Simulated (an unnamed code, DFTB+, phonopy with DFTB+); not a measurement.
# YAs (Fm-3m): a ladder of cost for phonons

What does a cheap method lose on the vibrations of YAs (Fm-3m)?

Method: DFT PBEsol, scalar-relativistic, plane waves, PAW (first level), in the unnamed code.

The database entry behind the starting cell differs from later determinations by our own check (about 0.4 % long), so it need not match the best structure at ambient conditions.

## (1) The structure

The structure is cubic, space group Fm-3m (No. 225). Conventional cell: a = 5.810 Å, b = 5.810 Å, c = 5.810 Å, α = 90.00°, β = 90.00°, γ = 90.00°. Nearest to Y lie 6 As at 2.90 Å. Nearest to As lie 6 Y at 2.90 Å. Farther neighbours are not listed.

## (2) A first look

A cheap run with smearing and empty bands tells whether the crystal has a gap, which sets the smearing width and the k meshes later on.

input.yaml

```yaml
crystal:
  lattice:
    - [-2.905, 0.0, 2.905]
    - [0.0, 2.905, 2.905]
    - [-2.905, 2.905, 0.0]
  atoms:
    - { symbol: "Y", position: [0.5, 0.5, 0.5] }
    - { symbol: As, position: [0.0, 0.0, 0.0] }
kpoints:
  mp_grid: { grid: [6, 6, 6] }
hamiltonian:
  xc: pbesol
scf:
  occupations: { method: gaussian, width: 0.1 }
output:
  forces: true
  stress: true
  eigenvalues: true
```

Command:

```sh
dft run input.yaml --threads 2 --pin off --max-ram 5120MiB --backend cpu --events-out ev --progress --plain --runs-dir out
```

Numbers of over 12 decimals in the logs are rounded to 6 here.

Log:

```text
Engine: dft, x86_64-unknown-linux-gnu
Pseudopotentials: kind: paw
Pseudopotential: Y, paw, valence charge 11, recommended cutoff 420 eV (normal), Y.paw
Pseudopotential: As, paw, valence charge 15, recommended cutoff 420 eV (normal), As.paw
Functional definition: PBEsol
  exchange = pbesol_x
  correlation = pbesol_c
Crystal: 2 atoms, lattice volume = 49.031 Å³
Basis set: ecut = 420 eV, 941 PW (Γ), exchange–correlation on 60×60×60 points (8 copies of the dense FFT grid, shifted against one another)
Bands: 17, of which v1, the nominal top of the filled ones, is band 13 counted from 1 (12 counted from 0)
Symmetry: 48 space group operations
Space group: Fm-3m (ITA 225), of the structure as read, at distance tolerance 3.7e-5 Å
k-points: 16 of 216
Non-local potential: Y, projectors of the file, l = 0: 3, l = 1: 2, l = 2: 2, l = 3: 1
Non-local potential: As, projectors of the file, l = 0: 2, l = 1: 2, l = 2: 3, l = 3: 1
[...]
E_ewald      = -2411.474835
  E_core_change = 1.115201  (= ΣΔE_core)
  E_smearing   = -0.001654  (= −TS)
  E_closure    = 0.000000  (closes the sum)
  Σ components = -8611.263901   (vs F -8611.263901, Δ=0.00e0)
--- Forces (eV/Å), atoms counted from 1 ---
  atom   1  Y     -0.00000000    -0.00000000    -0.00000000
  atom   2  As     0.00000000     0.00000000     0.00000000
  max |Σ_I F_I| component: 2.71e-29 eV/Å
--- Stress (GPa, compression-positive) ---
       -2.357679      -0.000000       0.000000
        0.000000      -2.357679      -0.000000
        0.000000      -0.000000      -2.357679
  P = ⅓ Tr σ = -2.3577 GPa (-23.577 kbar)
--- Band table (eV; the first three rows and the last of 16) ---
  k-point 0: bands = [... 9 lower, -0.5185, 10.9336, 10.9336, 10.9336, 11.7985, 11.7985, 11.7985, 12.5773]
  k-point 1: bands = [... 9 lower, -0.2224, 9.0212, 9.8117, 9.8117, 12.2627, 12.2703, 12.2703, 14.1289]
  k-point 2: bands = [... 9 lower, 0.4712, 6.9791, 8.7926, 8.7926, 12.8621, 13.2982, 13.2982, 16.2424]
  k-point 15: bands = [... 9 lower, 0.6119, 7.8013, 8.4400, 8.4435, 11.9861, 14.1137, 14.1658, 14.8812]
[key lines of the parts left out:]
SCF converged after 6 iterations
Free energy (F): -8611.263901 eV
Fermi energy:    10.219744 eV
```

Elapsed: 0.33 s, on 2 threads of AMD EPYC 9R45, shared host; peak memory 0.36 GiB; 0.56 s of CPU time.

Worked out from the results:

| Quantity | Value |
| --- | --- |
| pressure | -2.358 GPa |
| volume per atom | 24.52 Å³ |
| gap on the k-mesh | 0 eV |

No gap opens on this mesh, so smearing is kept; the start stands at -2.4 GPa.

## (3) Relaxation

Harmonic phonons need atoms free of forces, and the cell at zero pressure is wanted, so the reference level first brings cell and atoms to rest.

input.yaml, the sections that differ from step 2:

```yaml
kpoints:
  mp_grid: { grid: [12, 12, 12] }
relax:
  adjacent_minimum: "off"
  f_tol: 0.005
  max_steps: 80
  cell: { stress_tol: 0.05 }
# crystal, hamiltonian, scf, output: as in step 2
```

Log:

```text
[...]
Crystal: 2 atoms, lattice volume = 49.031 Å³
Basis set: ecut = 420 eV, 941 PW (Γ), exchange–correlation on 60×60×60 points (8 copies of the dense FFT grid, shifted against one another)
Bands: 17, of which v1, the nominal top of the filled ones, is band 13 counted from 1 (12 counted from 0)
Symmetry: 48 space group operations
[...]
k-points: 72 of 1728
[...]
SCF iter   1: F=—  HF=-8611.270925 eV  |F-HF|=—  |Δ(HF+E_count)|=         —  Δρ=2.08e-3  dr2=2.17e-3  ethr=1.77e-3  ⟨swp⟩=5.9  Hψ=5646  notcnv=0
[...]
SCF iter   6: F=-8611.269681 eV  HF=-8611.269681 eV  |F-HF|=2.24e-10  |Δ(HF+E_count)|=   1.80e-8  Δρ=3.03e-6  dr2=1.31e-9  ethr=1.37e-10  ⟨swp⟩=2.1  Hψ=3782  notcnv=0
SCF 1 converged in 6 iterations: F = -8611.269681 eV  dr2 = 1.31e-9
[...]
relax step   1: F+E_penalty+E_count = -8611.26968057 eV  Δ(F+E_penalty+E_count) = +0.000e0 eV  max|allowed force component| = 1.459e-29 eV/Å  Δτ_max = 0.0000 Å  P = -2.488 GPa  Ω = 49.031 Å³  (6 SCF iters, dr2 threshold 1.00e-7 eV, accepted)
[...]
relax step   2: F+E_penalty+E_count = -8611.26649193 eV  Δ(F+E_penalty+E_count) = +3.189e-3 eV  max|allowed force component| = 1.127e-29 eV/Å  Δτ_max = 0.0000 Å  P = +3.147 GPa  Ω = 45.825 Å³  energy of the carried Pulay correction = +2.171e-4 eV  (6 SCF iters, dr2 threshold 2.00e-7 eV, rejected (line search))
[...]
relax step   4: F+E_penalty+E_count = -8611.28215535 eV  Δ(F+E_penalty+E_count) = -4.200e-5 eV  max|allowed force component| = 1.532e-29 eV/Å  Δτ_max = 0.0000 Å  P = +0.007 GPa  Ω = 47.476 Å³  energy of the carried Pulay correction = +1.035e-4 eV  (4 SCF iters, dr2 threshold 5.03e-8 eV, accepted)
[...]
relax step   5: F+E_penalty+E_count = -8611.28205749 eV  Δ(F+E_penalty+E_count) = +9.786e-5 eV  max|allowed force component| = 9.203e-30 eV/Å  Δτ_max = 0.0000 Å  P = +0.006 GPa  Ω = 47.476 Å³  stress off target by 6.45e-3 GPa  SCF on the basis re-selected at this cell (its energy is not comparable with the rows above)  (5 SCF iters)
basis re-selected at this cell: Δ(F+E_penalty+E_count) = +9.786e-5 eV, ΔP = -0.001 GPa vs the last step (what re-selecting the basis moved, of the pressure what is left beyond the Pulay correction that the steps carried, after the strain that the cell walked since its last selection, with what the two solves' SCF thresholds leave and, on support functions, any second-order correction that the steps lacked; it is no m [...]
SCF converged after 5 iterations
Free energy (F): -8611.282057 eV
[...]
Internal energy: -8611.280636 eV  (E = F + TS)
E sigma→0 (E₀):  -8611.281347 eV
Entropy (-TS):   -0.001421 eV (-0.711 meV/atom)
Fermi energy:    10.869398 eV
[...]
--- Stress (GPa, compression-positive) ---
        0.006450       0.000000      -0.000000
       -0.000000       0.006450      -0.000000
        0.000000      -0.000000       0.006450
  P = ⅓ Tr σ = 0.0064 GPa (0.064 kbar)
--- Band table (eV; the first three rows and the last of 72) ---
  k-point 0: bands = [... 9 lower, -0.2177, 11.3906, 11.3906, 11.3906, 12.2249, 12.2249, 12.2249, 13.0494]
  k-point 1: bands = [... 9 lower, -0.1357, 10.6214, 10.9216, 10.9216, 12.3935, 12.3935, 12.5168, 13.5883]
  k-point 2: bands = [... 9 lower, 0.0981, 9.4317, 10.2171, 10.2171, 12.7174, 12.7174, 12.7294, 14.6691]
  k-point 71: bands = [... 9 lower, 1.0348, 8.4253, 8.4253, 8.4956, 13.6615, 13.6615, 14.7735, 15.4668]
--- Relaxed structure (4 steps of the walk, 3 accepted, 1 SCFs on fresh bases) ---
  F+E_penalty+E_count = -8611.28205749 eV   max|allowed force component| = 9.203e-30 eV/Å   (the final SCF, on the basis selected at the relaxed cell)
  cell:  # Å, volume = 47.4756 Å³
    - [-2.873957, 0, 2.873957]
    - [0, 2.873957, 2.873957]
    - [-2.873957, 2.873957, 0]
  atoms:
    - { symbol: Y, position: [0.5, 0.5, 0.5] }
    - { symbol: As, position: [0, 0, 0] }
```

Run time: 3.5 s. Hardware: 2 threads; peak memory 0.45 GiB; 6.5 s of CPU time.

Step by step:

| step | energy less that of the first step (eV) | largest force component (eV/Å) | pressure (GPa) | volume (Å³) |
| --- | --- | --- | --- | --- |
| 1 | 0.0000 | 0.0000 | -2.49 | 49.03 |
| 2 | 0.0032 | 0.0000 | 3.15 | 45.82 |
| 3 | -0.0124 | 0.0000 | -0.14 | 47.56 |
| 4 | -0.0125 | 0.0000 | 0.01 | 47.48 |
| 5* | -0.0124 | 0.0000 | 0.01 | 47.48 |

Relaxation steps marked * repeat the geometry before them on a plane-wave basis chosen anew for their cell, so energy and pressure can jump there. Relaxation step 2 was tried and not accepted.

Forces are held to the 48 operations that the run works with; a distortion that breaks them can't arise in this run.

| conventional cell, symmetrised | before | after | change |
| --- | --- | --- | --- |
| a (Å) | 5.810 | 5.748 | -1.1 % |
| b (Å) | 5.810 | 5.748 | -1.1 % |
| c (Å) | 5.810 | 5.748 | -1.1 % |
| volume (Å³/atom) | 24.52 | 23.74 | -3.2 % |

Final coordinates:

```cif
data_structure
_symmetry_space_group_name_H-M 'P 1'
_symmetry_Int_Tables_number 1
_cell_length_a 4.0644
_cell_length_b 4.0644
_cell_length_c 4.0644
_cell_angle_alpha 60.000
_cell_angle_beta 60.000
_cell_angle_gamma 60.000
_cell_volume 47.48
loop_
_atom_site_label
_atom_site_type_symbol
_atom_site_fract_x
_atom_site_fract_y
_atom_site_fract_z
_atom_site_occupancy
Y1 Y 0.50000 0.50000 0.50000 1
As2 As 0.00000 0.00000 0.00000 1
```

Worked out from the results:

| Property | Result |
| --- | --- |
| pressure | 0.006450 GPa |
| volume per atom | 23.74 Å³ |

## (4) Tight relaxation

Linear response wants forces and stress near zero, so the relaxation is tightened. Mesh or smearing change with it, which can move the cell a little.

input.yaml, the sections that differ from step 3:

```yaml
crystal:
  lattice:
    - [-2.8739567589, 0.0, 2.8739567589]
    - [0.0, 2.8739567589, 2.8739567589]
    - [-2.8739567589, 2.8739567589, 0.0]
  atoms:
    - { symbol: "Y", position: [0.5, 0.5, 0.5] }
    - { symbol: As, position: [0.0, 0.0, 0.0] }
scf:
  occupations: { method: methfessel_paxton, width: 0.15 }
relax:
  adjacent_minimum: "off"
  f_tol: 0.001
  max_steps: 60
  cell: { stress_tol: 0.01 }
# kpoints, hamiltonian, output: as in step 3
```

Log:

```text
[...]
Crystal: 2 atoms, lattice volume = 47.476 Å³
Basis set: ecut = 420 eV, 941 PW (Γ), exchange–correlation on 60×60×60 points (8 copies of the dense FFT grid, shifted against one another)
Bands: 17, of which v1, the nominal top of the filled ones, is band 13 counted from 1 (12 counted from 0)
Symmetry: 48 space group operations
[...]
k-points: 72 of 1728
[...]
SCF iter   1: F=—  HF=-8611.282678 eV  |F-HF|=—  |Δ(HF+E_count)|=         —  Δρ=2.11e-3  dr2=2.16e-3  ethr=1.77e-3  ⟨swp⟩=5.7  Hψ=5569  notcnv=0
[...]
SCF iter   6: F=-8611.281452 eV  HF=-8611.281452 eV  |F-HF|=1.10e-9  |Δ(HF+E_count)|=   1.31e-8  S|Δr|=    0.00e0  Δρ=4.05e-6  dr2=2.23e-9  ethr=3.85e-10  ⟨swp⟩=4.2  Hψ=3959  notcnv=0
SCF 1 converged in 6 iterations: F = -8611.281452 eV  dr2 = 2.23e-9
[...]
relax step   1: F+E_penalty+E_count = -8611.28145176 eV  Δ(F+E_penalty+E_count) = +0.000e0 eV  max|allowed force component| = 1.617e-29 eV/Å  Δτ_max = 0.0000 Å  P = +0.007 GPa  Ω = 47.476 Å³  (6 SCF iters, dr2 threshold 1.00e-7 eV, accepted)
[...]
SCF 2 converged in 5 iterations: F = -8611.281452 eV  dr2 = 2.88e-13
relax step   2: F+E_penalty+E_count = -8611.28145176 eV  Δ(F+E_penalty+E_count) = -3.638e-10 eV  max|allowed force component| = 1.822e-29 eV/Å  Δτ_max = 0.0000 Å  P = +0.007 GPa  Ω = 47.476 Å³  stress off target by 7.35e-3 GPa  SCF on the basis re-selected at this cell (its energy is not comparable with the rows above)  (5 SCF iters)
basis re-selected at this cell: Δ(F+E_penalty+E_count) = -3.638e-10 eV, ΔP = -0.000 GPa vs the last step (what re-selecting the basis moved, of the pressure what is left beyond the Pulay correction that the steps carried, after the strain that the cell walked since its last selection, with what the two solves' SCF thresholds leave and, on support functions, any second-order correction that the steps lacked; it is no  [...]
SCF converged after 5 iterations
Stability not checked: this state was not tested for a lower state beside it, because cold or Methfessel-Paxton smearing, or corrected tetrahedra, fill the levels in a way that the test cannot read (fill_not_monotonic; see scf.lower_state_search)
Free energy (F): -8611.281452 eV
[...]
Internal energy: -8611.281042 eV  (E = F + TS)
E sigma→0 (E₀):  -8611.281349 eV
Entropy (-TS):   -0.000410 eV (-0.205 meV/atom)
Fermi energy:    10.873242 eV
[...]
--- Stress (GPa, compression-positive) ---
        0.007354       0.000000      -0.000000
        0.000000       0.007354      -0.000000
       -0.000000      -0.000000       0.007354
  P = ⅓ Tr σ = 0.0074 GPa (0.074 kbar)
--- Band table (eV; the first three rows and the last of 72) ---
  k-point 0: bands = [... 9 lower, -0.2176, 11.3907, 11.3907, 11.3907, 12.2248, 12.2248, 12.2248, 13.0494]
  k-point 1: bands = [... 9 lower, -0.1355, 10.6215, 10.9217, 10.9217, 12.3934, 12.3934, 12.5168, 13.5883]
  k-point 2: bands = [... 9 lower, 0.0982, 9.4318, 10.2172, 10.2172, 12.7174, 12.7174, 12.7294, 14.6691]
  k-point 71: bands = [... 9 lower, 1.0350, 8.4254, 8.4254, 8.4956, 13.6615, 13.6615, 14.7734, 15.4667]
--- Relaxed structure (1 steps of the walk, 1 accepted, 1 SCFs on fresh bases) ---
[...]
cell:  # Å, volume = 47.4756 Å³
    - [-2.8739567589, 0.0, 2.8739567589]
    - [0.0, 2.8739567589, 2.8739567589]
    - [-2.8739567589, 2.8739567589, 0.0]
  atoms:
    - { symbol: Y, position: [0.5, 0.5, 0.5] }
    - { symbol: As, position: [0.0, 0.0, 0.0] }
```

The job ended after 1.5 s (2 threads; peak memory 0.44 GiB; 2.8 s of CPU time).

Little changed from the start: no atom moved by 0.005 Å and no cell edge by 0.1 %.

Numbers from this step:

```
pressure : 0.007354 GPa
```

The pressure is down to 0.007 GPa, small enough for phonons.

## (5) Reference phonons by linear response

Linear response needs no supercell and no finite shift, so it serves as the reference.

input.yaml, the sections that differ from step 4:

```yaml
output:
  eigenvalues: true
phonons:
  method: dfpt
  qmesh: [3, 3, 3]
  temperatures: { t_max: 1000, t_step: 50 }
  qpath:
    path:
      - [[0.0, 0.0, 0.0], [0.0, 0.5, 0.5], [0.0, 0.625, 0.375]]
      - [[-0.375, 0.375, 0.0], [0.0, 0.0, 0.0], [0.0, 0.5, 0.0], [-0.25, 0.5, 0.25], [0.0, 0.5, 0.5]]
    npoints: 12
# crystal, kpoints, hamiltonian, scf: as in step 4
# relax: removed
```

Log:

```text
[...]
Crystal: 2 atoms, lattice volume = 47.476 Å³
Basis set: ecut = 420 eV, 941 PW (Γ), exchange–correlation on 60×60×60 points (8 copies of the dense FFT grid, shifted against one another)
Bands: 17, of which v1, the nominal top of the filled ones, is band 13 counted from 1 (12 counted from 0)
Symmetry: 48 space group operations
k-points: 72 of 1728
[...]
SCF iter   1: F=—  HF=-8611.282678 eV  |F-HF|=—  |Δ(HF+E_count)|=         —  Δρ=2.11e-3  dr2=2.16e-3  ethr=1.77e-3  ⟨swp⟩=5.7  Hψ=5569  notcnv=0
[...]
SCF iter   8: F=-8611.281452 eV  HF=-8611.281452 eV  |F-HF|=0.00e0  |Δ(HF+E_count)|=  1.09e-11  S|Δr|=    0.00e0  Δρ=5.10e-8  dr2=8.55e-13  ethr=1.00e-12  ⟨swp⟩=5.1  Hψ=4621  notcnv=0
SCF 1 converged in 8 iterations: F = -8611.281452 eV  dr2 = 8.55e-13
[...]
SCF iter   1: F=—  HF=-8611.281452 eV  |F-HF|=—  |Δ(HF+E_count)|=         —  Δρ=4.79e-7  dr2=1.55e-10  ethr=4.01e-8  ⟨swp⟩=3.0  Hψ=8924  notcnv=0
eigensolver tolerance schedule: the retry pair's looser diagonalisation over-reported the residual by 67188.44 of it (diagonalisation noise at 6.62 of the residual, at the tolerance the schedule requests for it); recorded, not acted on — ethr = c·dr2/N_el stays at c = 1.0e-1
[...]
SCF iter   2: F=—  HF=-8611.281452 eV  |F-HF|=—  |Δ(HF+E_count)|=   4.72e-7  S|Δr|=    0.00e0  Δρ=4.61e-7  dr2=2.03e-10  ethr=1.00e-12  ⟨swp⟩=3.0  Hψ=2465  notcnv=0
[...]
SCF iter   5: F=-8611.281452 eV  HF=-8611.281452 eV  |F-HF|=1.82e-12  |Δ(HF+E_count)|=    0.00e0  S|Δr|=    0.00e0  Δρ=6.59e-8  dr2=2.77e-12  ethr=1.00e-12  ⟨swp⟩=2.0  Hψ=1796  notcnv=0
SCF 2 converged in 5 iterations: F = -8611.281452 eV  dr2 = 2.77e-12
phonons: the bands overlap, so this run is a metal and interpolates without the dipole-dipole term. If the crystal is really an insulator or semiconductor, its LO-TO splitting is missing
NSCF: frozen V_eff on 72 k-points
[...]
DFPT response loops at q = (0, 0, 0) (fractional): preconditioner auto → Kerker (q_TF=auto, 2.468 Å⁻¹) (partly filled bands, converged f_vac=0.000); β = 1.00, the filter's whole step (`scf.mixing.beta` (0.50) is not read by the response loops under this deck's `scf.mixing.preconditioner`; to damp them name `kerker` or `kerker_dos`, under which they read `scf.mixing.beta`, and type it under 1.00, their step now; both keys bind the ground state too); Broyden in place of MSR1
[...]
SCF converged after 8 iterations
[...]
Free energy (F): -8611.281452 eV
[...]
Internal energy: -8611.281042 eV  (E = F + TS)
E sigma→0 (E₀):  -8611.281349 eV
Entropy (-TS):   -0.000410 eV (-0.205 meV/atom)
Fermi energy:    10.873242 eV
[...]
--- Band table (eV; the first three rows and the last of 72) ---
  k-point 0: bands = [... 9 lower, -0.2176, 11.3907, 11.3907, 11.3907, 12.2248, 12.2248, 12.2248, 13.0494]
  k-point 1: bands = [... 9 lower, -0.1355, 10.6215, 10.9217, 10.9217, 12.3934, 12.3934, 12.5168, 13.5883]
  k-point 2: bands = [... 9 lower, 0.0982, 9.4318, 10.2172, 10.2172, 12.7174, 12.7174, 12.7294, 14.6691]
  k-point 71: bands = [... 9 lower, 1.0350, 8.4254, 8.4254, 8.4956, 13.6615, 13.6615, 14.7734, 15.4667]
--- Phonons (Γ-DFPT): 2 representative perturbations + reference (Σ response iterations 6) ---
  ASR residual: 6.963e-5 → 0.000e0 eV/Å²; symmetrization residual: 1.303e-5 eV/Å²
  ASR residual per site (eV/Å²): 6.61e-6 6.96e-5
  Γ frequencies (cm⁻¹): 0.00 0.00 0.00 189.09 189.09 189.09
--- Phonons (arbitrary-q DFPT): 4 irreducible q on the 3×3×3 mesh ---
  q = [0.0000, 0.0000, 0.0000] (star 1, of the zone-centre solve; hermiticity 4.87e-6, symmetrization 1.57e-12): 0.00 0.00 0.00 189.09 189.09 189.09
  q = [0.0000, 0.0000, 0.3333] (star 8, 2 solved perturbations on 936 of 1728 k-point pairs; hermiticity 1.73e-6, symmetrization 1.16e-11): 106.57 106.57 149.61 176.39 176.39 223.59
  q = [0.0000, 0.3333, 0.3333] (star 6, 4 solved perturbations in 1608 linear systems a pass and spin channel, the states on 510 of 1728 k-point pairs; hermiticity 2.79e-6, symmetrization 5.67e-11): 80.56 80.56 158.20 180.83 188.15 188.15
[...]
sum rule: each row above includes the acoustic sum rule's correction from the zone centre's row sums; it moved no ω² by more than (0.50 cm⁻¹)²
  mesh force constants: q→R imaginary residual 1.70e-16; ASR residual 6.963e-5 → 0.000e0 eV/Å²; symmetrization residual 7.105e-15 eV/Å²
  interpolated dispersion: 74 rows × 6 modes
  density of states and harmonic sums: on the 21×21×21 q-mesh, interpolated from the force constants of a 3×3×3 supercell (no non-analytic term)
  largest difference from the sums on the solved wave vectors: F 3.01e-2 eV, S 3.96e-5 and C_V 9.71e-6 eV/K
  zero-point energy: 0.057400 eV/cell   skipped modes (ω ≤ 0): 3   left out of the sums: 5.40e-5 of the cell's modes: C_V's classical limit lies that fraction below 3 k_B per atom; for a crystal, a wire or a layer, F and S can be off by more, and a phonons.interpolated_qmesh denser along its periods is the remedy for the sampling
```

The job ended after 98 s (2 threads; peak memory 1.9 GiB; 3.2 min of CPU time).

Worked out from the results:

| Property | Result |
| --- | --- |
| sum-rule residual before enforcement | 6.96e-5 eV/Å² |
| lowest frequency on the path | 0 cm⁻¹ |
| share of modes beyond 3i cm⁻¹ on the dense interpolated mesh | 0 |
| mean frequency | 154.3 cm⁻¹ |
| Debye temperature (second moment) | 298 K |
| logarithmic mean frequency | 146.6 cm⁻¹ |
| highest optical zone-centre mode (no LO-TO term) | 189.1 cm⁻¹ |
| lowest optical zone-centre mode | 189.1 cm⁻¹ |
| lowest mode on the q mesh (acoustic ones at the zone centre apart) | 80.56 cm⁻¹ |
| zero-point energy per atom | 28.7 meV |
| heat capacity at 300 K | 23.76 J/(mol atoms K) |
| vibrational entropy at 300 K | 34.33 J/(mol atoms K) |

Frequencies (cm⁻¹) at each irreducible wavevector; negative means imaginary. Frequencies by wavevector:

| q (fractions) | star | mode 1 | mode 2 | mode 3 | mode 4 | mode 5 | mode 6 |
| --- | --- | --- | --- | --- | --- | --- | --- |
| 0 0 0 | 1 | 0 | 0 | 0 | 189.1 | 189.1 | 189.1 |
| 0 0 0.3333 | 8 | 106.6 | 106.6 | 149.6 | 176.4 | 176.4 | 223.6 |
| 0 0.3333 0.3333 | 6 | 80.56 | 80.56 | 158.2 | 180.8 | 188.2 | 188.2 |
| 0 0.3333 -0.3333 | 12 | 108.6 | 131.5 | 158 | 168.6 | 198.4 | 200.5 |

No LO-TO term; unit eigenvectors of the mass-weighted matrix. The modes at Γ (shares of kinetic energy by element, %):

| mode | frequency (cm⁻¹) | symmetry | Y % | As % |
| --- | --- | --- | --- | --- |
| 1 | 0.0 | T1u | 54 | 46 |
| 2 | 0.0 | T1u | 54 | 46 |
| 3 | 0.0 | T1u | 54 | 46 |
| 4 | 189.1 | T1u | 46 | 54 |
| 5 | 189.1 | T1u | 46 | 54 |
| 6 | 189.1 | T1u | 46 | 54 |

Displacements in mode 5 (189.1 cm⁻¹), the largest set to 1:
```
Y1  -0.76  0.62 -0.84
As2  0.90 -0.74  1.00
```

The lowest mode on the 3×3×3 mesh, acoustic ones at Γ apart, lies at 81 cm⁻¹.

[end of part 1 of 3]

[Host names and launcher messages were left out of these logs when they were recorded.]

[Logs are printed without paths, hosts, clocks, repeated set-up lines and the standing remarks that a program may print on its own settings, such as how far it seeks lower states.]

[Hosts, paths, dates, database ids (printed as entryN), source tags and the programs' standing remarks are cut or masked in the printed files.]
